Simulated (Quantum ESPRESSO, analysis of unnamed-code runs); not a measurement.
# Calculated records

**Vibrations at H_i in LiCl (Fm-3m) from displaced atoms (Quantum ESPRESSO)**

The cell holds 55 atoms: 27 Li, 27 Cl and 1 H. Cell: a = 10.921 Å, b = 10.921 Å, c = 10.921 Å, α = 60.0°, β = 60.0°, γ = 60.0°. It derives from LiCl. Nearest the centre at fractional (0.585, 0.415, 0.415): Cl28 at 1.15 Å, H55 at 1.25 Å, Li45 at 1.60 Å, Cl26 at 2.58 Å, Cl22 at 2.88 Å, Cl44 at 2.88 Å, Cl40 at 2.93 Å, Li51 at 2.99 Å. The cell carries charge +1.

| Quantity | Value |
| --- | --- |
| method | Quantum ESPRESSO plane-wave DFT, PBE, GBRV 1.5 PBE potentials; relaxation of all atoms of a defect supercell at fixed charge in a uniform background (and 2 further levels or steps) |
| program | Quantum ESPRESSO 7.5 and analysis of the unnamed code runs 0.2.0 |
| settings of one run | cutoff 612.256 eV, 143 bands, valence Cl: 7.0, H: 1.0, Li: 3.0 e, potential kinds Cl: us, H: us, Li: us |
| cost | 31 runs, 64 min in all on 4 MPI ranks of Arm Neoverse V1, shared host (the runs of this entry) |
| notes | The cell carries charge +1 in a uniform background. The program’s warnings: negative rho. Limits: harmonic modes at zero temperature, one cell at the zone centre, and PBE’s own bond lengths, which move frequencies by a few per cent; hydrogen in a bridge or a short hydrogen bond is strongly anharmonic, and modes on the outer displaced atoms depend on the cut. |
| atoms displaced | 5 |
| highest modes | 998, 946, 730, 342 cm⁻¹ |
| highest mode lies on | H55, share 0.96 |

The highest mode lies at 998 cm⁻¹, with a share of 0.96 on H55. In the relaxed cell the nearest neighbours of H55 are Cl28 at 1.55 Å, Cl26 at 1.56 Å and Li45 at 2.24 Å.

[Hosts, paths, dates, database ids (printed as entryN), source tags and the programs' standing remarks are cut or masked in the printed files.]
